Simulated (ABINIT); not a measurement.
# CsCdF3 (Pm-3m): a self-consistent loop beyond G0W0, cycle by cycle

Aim: iterate the self-energy on CsCdF3 (Pm-3m) and follow the gap from cycle to cycle.

Main program and level: ABINIT 10.8.3; LDA and many-body steps on it, plane waves.

Report form: the programs' logs are mostly left out.

## Step 1: Set-up

It takes space group Pm-3m (No. 221, cubic). Conventional cell: a = 4.487 Å, b = 4.487 Å, c = 4.487 Å, α = 90.00°, β = 90.00°, γ = 90.00°. Nearest to Cs lie 12 F at 3.17 Å. Nearest to Cd lie 6 F at 2.24 Å. F has 2 Cd at 2.24 Å and 4 Cs at 3.17 Å nearest. Farther neighbours and most contacts between anions are not listed.

The cell and positions are those that the Materials Project relaxed with its own functionals (PBE, PBE+U or r2SCAN), kept fixed. Spin-orbit coupling is left out unless a step names it.

## Step 2: Empty states on the mesh, 2×2×2 mesh, 92 bands

This step: ABINIT 10.8.3; DFT, LDA, plane waves, norm-conserving pseudopotentials.

The sums over transitions need many empty states on a uniform mesh; this step solves for them.

run.abi reads:

```
acell 3*1.0 Angstrom
rprim 
  4.486810680000 0.000000000000 0.000000000000
  0.000000000000 4.486810680000 0.000000000000
  0.000000000000 0.000000000000 4.486810680000
ntypat 3
znucl 55 48 9
natom 5
typat 1 2 3 3 3
xred 
  0.000000000000 0.000000000000 0.000000000000
  0.500000000000 0.500000000000 0.500000000000
  0.000000000000 0.500000000000 0.500000000000
  0.500000000000 0.000000000000 0.500000000000
  0.500000000000 0.500000000000 0.000000000000
pp_dirpath "pseudos"
pseudos "Cs.upf, Cd.upf, F.upf"
ecut 47
ngkpt 2 2 2
nshiftk 1
shiftk 0 0 0
kptopt 1
chksymbreak 0
iscf -2
irdden 1
istwfk *1
nband 92
nbdbuf 8
tolwfr 1e-09
nstep 60
prtvol 0
indata_prefix "in"
outdata_prefix "out"
tmpdata_prefix "tmp"
```

On the command line:

```sh
$ OMP_NUM_THREADS=1 mpirun -n 8 abinit run.abi > log
```

The job ended after 42 s (8 MPI ranks of Arm Neoverse V2, shared host; peak memory 0.64 GiB; 5.5 min of CPU time).

Numbers from this step:

```
gap                                                           : 3.083 eV
k of the valence top                                          : 0.5, 0.5, 0.5
k of the conduction bottom                                    : 0, 0, 0
least direct gap                                              : 4.172 eV
k points computed                                             : 4
lowest point of the top converged band, above the valence top : 37.97 eV
```

On this mesh the gap is 3.083 eV.

The density comes from a self-consistent run that is not shown.

## Step 3: Screening, 2×2×2 mesh, 84 bands, screening to 106.1 eV

The RPA dielectric matrix is built and inverted for each q.

This step: RPA screening on LDA, plane waves, norm-conserving pseudopotentials.

Edit run.abi of step 2 so:

```diff
@@ -23,10 +23,11 @@
 chksymbreak 0
-iscf -2
-irdden 1
 istwfk *1
-nband 92
-nbdbuf 8
-tolwfr 1e-09
-nstep 60
-prtvol 0
+occopt 1
+irdwfk 1
+optdriver 3
+nband 84
+ecuteps 3.9
+inclvkb 2
+awtr 1
+symchi 1
 indata_prefix "in"
```

The job ended after 11 s (8 MPI ranks; peak memory 2.2 GiB; 89 s of CPU time).

This step gave:

| Property | Result |
| --- | --- |
| ε∞ with local fields, on this mesh, along the program's q direction | 2.704 |
| the same without local fields | 2.925 |
| plasma frequency | 27.63 eV |
| plane waves in the screening matrix | 251 |

Local fields lower ε∞ by 8 %. On a Γ-centred mesh this coarse the value itself is usually too large, while a short band sum pulls it down.

## Step 4: G0W0

The self-energy is evaluated for the states that the input lists, and the levels follow from it, in one-shot runs by the linearised quasiparticle equation.

This step: G0W0 on LDA, plane waves, norm-conserving pseudopotentials.

Edit run.abi of step 3 so:

```diff
@@ -26,8 +26,17 @@
 irdwfk 1
-optdriver 3
+optdriver 4
 nband 84
+gwcalctyp 0
+ecutsigx 47
+symsigma 1
+nkptgw 2
+kptgw 
+  0.5000000000 0.5000000000 0.5000000000
+  0.0000000000 0.0000000000 0.0000000000
+bdgw 
+  24 28
+  23 28
 ecuteps 3.9
-inclvkb 2
-awtr 1
-symchi 1
+irdscr 1
+ppmodel 1
 indata_prefix "in"
```

It took 5 s on 8 MPI ranks; peak memory 1.4 GiB; 39 s of CPU time.

Numbers from this step:

* G0W0 gap on the points computed: 6.335 eV
* starting gap on the mesh: 3.083 eV
* k of the valence top: 0.5, 0.5, 0.5
* k of the conduction bottom: 0, 0, 0
* Z at the valence top: 0.801
* Z at the conduction bottom: 0.865
* least direct G0W0 gap on the computed points: 7.631 eV

The gap on the mesh goes from 3.08 eV to 6.33 eV, a correction of +3.25 eV.

## Step 5: evGW0, cycle 1

This step: evGW0 on LDA, plane waves, norm-conserving pseudopotentials.

Edit run.abi of step 4 so:

```diff
@@ -28,12 +28,16 @@
 nband 84
-gwcalctyp 0
+gwcalctyp 10
 ecutsigx 47
 symsigma 1
-nkptgw 2
+nkptgw 4
 kptgw 
+  0.0000000000 0.0000000000 0.0000000000
+  0.5000000000 0.0000000000 0.0000000000
+  0.5000000000 0.5000000000 0.0000000000
   0.5000000000 0.5000000000 0.5000000000
-  0.0000000000 0.0000000000 0.0000000000
 bdgw 
-  24 28
-  23 28
+  9 45
+  9 45
+  9 45
+  9 45
 ecuteps 3.9
```

Wall time 31 s (8 MPI ranks); peak memory 5.2 GiB; 4.1 min of CPU time.

Numbers from this step:

- quasiparticle gap on the mesh: 6.944 eV
- gap of the density functional on the mesh: 3.083 eV
- k of the valence top: 0.5, 0.5, 0
- k of the conduction bottom: 0, 0, 0
- Z at the valence top: 0.802
- Z at the conduction bottom: 0.865
- least direct quasiparticle gap on the computed points: 8.324 eV

Against G0W0 in ABINIT (2×2×2 mesh, 84 bands, screening to 106.1 eV, Godby-Needs plasmon pole), the gap moves by +0.609 eV. This first cycle still uses the starting levels; it takes the full correction, at all points of the mesh, and its linearised value is 6.334 eV.

## Step 6: evGW0, cycle 2

The corrected levels of the last cycle go back in.

Edit run.abi of step 5 so:

```diff
@@ -45,2 +45,3 @@
 ppmodel 1
+irdqps 1
 indata_prefix "in"
```

Run time: 31 s. Hardware: 8 MPI ranks; peak memory 5.2 GiB.

Numbers from this step:

```
quasiparticle gap on the mesh                         : 6.821 eV
gap of the density functional on the mesh             : 3.083 eV
k of the valence top                                  : 0.5, 0.5, 0
k of the conduction bottom                            : 0, 0, 0
least direct quasiparticle gap on the computed points : 8.192 eV
```

Against the cycle before, the gap moves by −0.123 eV.

## Step 7: evGW0, cycle 3

run.abi is that of step 6.

The job ended after 31 s (8 MPI ranks; peak memory 5.2 GiB; 4.2 min of CPU time).

Numbers from this step:

- quasiparticle gap on the mesh: 6.821 eV
- gap of the density functional on the mesh: 3.083 eV
- k of the valence top: 0.5, 0.5, 0
- k of the conduction bottom: 0, 0, 0
- least direct quasiparticle gap on the computed points: 8.191 eV

Against the cycle before, the gap moves by +0.000 eV.

## Step 8: Screening, 2×2×2 mesh, 84 bands, screening to 106.1 eV

This step: RPA screening on LDA, plane waves, norm-conserving pseudopotentials.

Edit run.abi of step 7 so:

```diff
@@ -26,22 +26,13 @@
 irdwfk 1
-optdriver 4
+optdriver 3
 nband 84
+ecuteps 3.9
+inclvkb 2
+awtr 1
+symchi 1
 gwcalctyp 10
-ecutsigx 47
-symsigma 1
-nkptgw 4
-kptgw 
-  0.0000000000 0.0000000000 0.0000000000
-  0.5000000000 0.0000000000 0.0000000000
-  0.5000000000 0.5000000000 0.0000000000
-  0.5000000000 0.5000000000 0.5000000000
-bdgw 
-  9 45
-  9 45
-  9 45
-  9 45
-ecuteps 3.9
-irdscr 1
-ppmodel 1
-irdqps 1
+mbpt_sciss 3.966 eV
+nqptdm 1
+qptdm 
+  0 0 0
 indata_prefix "in"
```

Run time: 8.7 s. Hardware: 8 MPI ranks; peak memory 2.2 GiB.

Numbers from this step:

| Quantity | Value |
| --- | --- |
| ε∞ with local fields, on this mesh, along the program's q direction | 2.248 |
| the same without local fields | 2.399 |
| plasma frequency | 27.63 eV |
| plane waves in the screening matrix | 251 |

This screening uses the functional's bands under a rigid shift, the mean opening of the cycle before.

## Step 9: Screening, 2×2×2 mesh, 84 bands, screening to 106.1 eV

This step: RPA screening on LDA from quasiparticle energies, plane waves, norm-conserving pseudopotentials.

Edit run.abi of step 8 so:

```diff
@@ -32,7 +32,9 @@
 symchi 1
+irdqps 1
 gwcalctyp 10
-mbpt_sciss 3.966 eV
-nqptdm 1
+nqptdm 3
 qptdm 
-  0 0 0
+  0.5000000000 0.0000000000 0.0000000000
+  0.5000000000 0.5000000000 0.0000000000
+  0.5000000000 0.5000000000 0.5000000000
 indata_prefix "in"
```

mrgscr.stdin reads:

```
2
merged
q0_SCR
out_SCR
1
```

On the command line:

```sh
$ OMP_NUM_THREADS=1 mpirun -n 8 abinit run.abi > log; mrgscr < mrgscr.stdin
```

Elapsed: 5.2 s, on 8 MPI ranks; peak memory 1.1 GiB.

Numbers from this step:

* plasma frequency: 27.63 eV
* plane waves in the screening matrix: 251

This screening reads the quasiparticle levels of the cycle before.

## Step 10: evGW, cycle 1

This step: evGW on LDA, plane waves, norm-conserving pseudopotentials.

Edit run.abi of step 9 so:

```diff
@@ -26,12 +26,10 @@
 irdwfk 1
-optdriver 3
+optdriver 4
 nband 84
-ecuteps 3.9
-inclvkb 2
-awtr 1
-symchi 1
-irdqps 1
 gwcalctyp 10
-nqptdm 3
-qptdm 
+ecutsigx 47
+symsigma 1
+nkptgw 4
+kptgw 
+  0.0000000000 0.0000000000 0.0000000000
   0.5000000000 0.0000000000 0.0000000000
@@ -39,2 +37,11 @@
   0.5000000000 0.5000000000 0.5000000000
+bdgw 
+  9 45
+  9 45
+  9 45
+  9 45
+ecuteps 3.9
+irdscr 1
+ppmodel 1
+irdqps 1
 indata_prefix "in"
```

On the command line:

```sh
$ OMP_NUM_THREADS=1 mpirun -n 8 abinit run.abi > log
```

Run time: 32 s. Hardware: 8 MPI ranks; peak memory 5.2 GiB; 4.2 min of CPU time.

This step gave:

```
quasiparticle gap on the mesh                         : 7.645 eV
gap of the density functional on the mesh             : 3.083 eV
k of the valence top                                  : 0.5, 0.5, 0
k of the conduction bottom                            : 0, 0, 0
least direct quasiparticle gap on the computed points : 9.105 eV
```

Against G0W0 in ABINIT (2×2×2 mesh, 84 bands, screening to 106.1 eV, Godby-Needs plasmon pole), the gap moves by +1.310 eV.

## Step 11: Screening, 2×2×2 mesh, 84 bands, screening to 106.1 eV

This step: RPA screening on LDA, plane waves, norm-conserving pseudopotentials.

Edit run.abi of step 10 so:

```diff
@@ -26,22 +26,13 @@
 irdwfk 1
-optdriver 4
+optdriver 3
 nband 84
+ecuteps 3.9
+inclvkb 2
+awtr 1
+symchi 1
 gwcalctyp 10
-ecutsigx 47
-symsigma 1
-nkptgw 4
-kptgw 
-  0.0000000000 0.0000000000 0.0000000000
-  0.5000000000 0.0000000000 0.0000000000
-  0.5000000000 0.5000000000 0.0000000000
-  0.5000000000 0.5000000000 0.5000000000
-bdgw 
-  9 45
-  9 45
-  9 45
-  9 45
-ecuteps 3.9
-irdscr 1
-ppmodel 1
-irdqps 1
+mbpt_sciss 4.860 eV
+nqptdm 1
+qptdm 
+  0 0 0
 indata_prefix "in"
```

Run time: 9.6 s. Hardware: 8 MPI ranks; peak memory 2.1 GiB; 76 s of CPU time.

Numbers from this step:

* ε∞ with local fields, on this mesh, along the program's q direction: 2.182
* the same without local fields: 2.323
* plasma frequency: 27.63 eV
* plane waves in the screening matrix: 251

This screening uses the functional's bands under a rigid shift, the mean opening of the cycle before.

## Step 12: Screening, 2×2×2 mesh, 84 bands, screening to 106.1 eV

This step: RPA screening on LDA from quasiparticle energies, plane waves, norm-conserving pseudopotentials.

Edit run.abi of step 11 so:

```diff
@@ -32,7 +32,9 @@
 symchi 1
+irdqps 1
 gwcalctyp 10
-mbpt_sciss 4.860 eV
-nqptdm 1
+nqptdm 3
 qptdm 
-  0 0 0
+  0.5000000000 0.0000000000 0.0000000000
+  0.5000000000 0.5000000000 0.0000000000
+  0.5000000000 0.5000000000 0.5000000000
 indata_prefix "in"
```

mrgscr.stdin is that of step 9.

On the command line:

```sh
$ OMP_NUM_THREADS=1 mpirun -n 8 abinit run.abi > log; mrgscr < mrgscr.stdin
```

Elapsed: 5.3 s, on 8 MPI ranks; peak memory 1.1 GiB; 41 s of CPU time.

Numbers from this step:

- plasma frequency: 27.63 eV
- plane waves in the screening matrix: 251

This screening reads the quasiparticle levels of the cycle before.

## Step 13: evGW, cycle 2

This step: evGW on LDA, plane waves, norm-conserving pseudopotentials.

Edit run.abi of step 12 so:

```diff
@@ -26,12 +26,10 @@
 irdwfk 1
-optdriver 3
+optdriver 4
 nband 84
-ecuteps 3.9
-inclvkb 2
-awtr 1
-symchi 1
-irdqps 1
 gwcalctyp 10
-nqptdm 3
-qptdm 
+ecutsigx 47
+symsigma 1
+nkptgw 4
+kptgw 
+  0.0000000000 0.0000000000 0.0000000000
   0.5000000000 0.0000000000 0.0000000000
@@ -39,2 +37,11 @@
   0.5000000000 0.5000000000 0.5000000000
+bdgw 
+  9 45
+  9 45
+  9 45
+  9 45
+ecuteps 3.9
+irdscr 1
+ppmodel 1
+irdqps 1
 indata_prefix "in"
```

On the command line:

```sh
$ OMP_NUM_THREADS=1 mpirun -n 8 abinit run.abi > log
```

Run time: 32 s. Hardware: 8 MPI ranks; peak memory 5.2 GiB.

Numbers from this step:

```
quasiparticle gap on the mesh                         : 7.78 eV
gap of the density functional on the mesh             : 3.083 eV
k of the valence top                                  : 0.5, 0.5, 0
k of the conduction bottom                            : 0, 0, 0
least direct quasiparticle gap on the computed points : 9.251 eV
```

Against the cycle before, the gap moves by +0.135 eV.

## Step 14: Screening, 2×2×2 mesh, 84 bands, screening to 106.1 eV

This step: RPA screening on LDA, plane waves, norm-conserving pseudopotentials.

Edit run.abi of step 13 so:

```diff
@@ -26,22 +26,13 @@
 irdwfk 1
-optdriver 4
+optdriver 3
 nband 84
+ecuteps 3.9
+inclvkb 2
+awtr 1
+symchi 1
 gwcalctyp 10
-ecutsigx 47
-symsigma 1
-nkptgw 4
-kptgw 
-  0.0000000000 0.0000000000 0.0000000000
-  0.5000000000 0.0000000000 0.0000000000
-  0.5000000000 0.5000000000 0.0000000000
-  0.5000000000 0.5000000000 0.5000000000
-bdgw 
-  9 45
-  9 45
-  9 45
-  9 45
-ecuteps 3.9
-irdscr 1
-ppmodel 1
-irdqps 1
+mbpt_sciss 4.998 eV
+nqptdm 1
+qptdm 
+  0 0 0
 indata_prefix "in"
```

The job ended after 8.4 s (8 MPI ranks; peak memory 2.2 GiB; 66 s of CPU time).

This step gave:

* ε∞ with local fields, on this mesh, along the program's q direction: 2.173
* the same without local fields: 2.312
* plasma frequency: 27.63 eV
* plane waves in the screening matrix: 251

This screening uses the functional's bands under a rigid shift, the mean opening of the cycle before.

## Step 15: Screening, 2×2×2 mesh, 84 bands, screening to 106.1 eV

This step: RPA screening on LDA from quasiparticle energies, plane waves, norm-conserving pseudopotentials.

Edit run.abi of step 14 so:

```diff
@@ -32,7 +32,9 @@
 symchi 1
+irdqps 1
 gwcalctyp 10
-mbpt_sciss 4.998 eV
-nqptdm 1
+nqptdm 3
 qptdm 
-  0 0 0
+  0.5000000000 0.0000000000 0.0000000000
+  0.5000000000 0.5000000000 0.0000000000
+  0.5000000000 0.5000000000 0.5000000000
 indata_prefix "in"
```

mrgscr.stdin is that of step 12.

On the command line:

```sh
$ OMP_NUM_THREADS=1 mpirun -n 8 abinit run.abi > log; mrgscr < mrgscr.stdin
```

It took 4.9 s on 8 MPI ranks; peak memory 1.1 GiB; 38 s of CPU time.

Numbers from this step:

| Property | Result |
| --- | --- |
| plasma frequency | 27.63 eV |
| plane waves in the screening matrix | 251 |

This screening reads the quasiparticle levels of the cycle before.

(Continued in part 2 of 2.)

[Paths, hosts, dates, memory and timing lines, banners, echoed tables and standing remarks are left out of the program output.]

[Logs are printed without paths, hosts, clocks, repeated set-up lines and the standing remarks that a program may print on its own settings, such as how far it seeks lower states.]

[Runs of the session that timed out or met a known fault of the program may be left out.]

[Hosts, paths, dates, database ids (printed as entryN), source tags and the programs' standing remarks are cut or masked in the printed files.]

[G0W0 gaps are taken among the corrected bands and points alone; a level outside them can change the order at an edge.]

[Where the unnamed code stands beside ABINIT at settings called matched, ABINIT's density can come from a denser mesh and the files from another edition; pairs whose starting gaps differed by over 0.03 eV were left out, so agreement reads better than it is.]
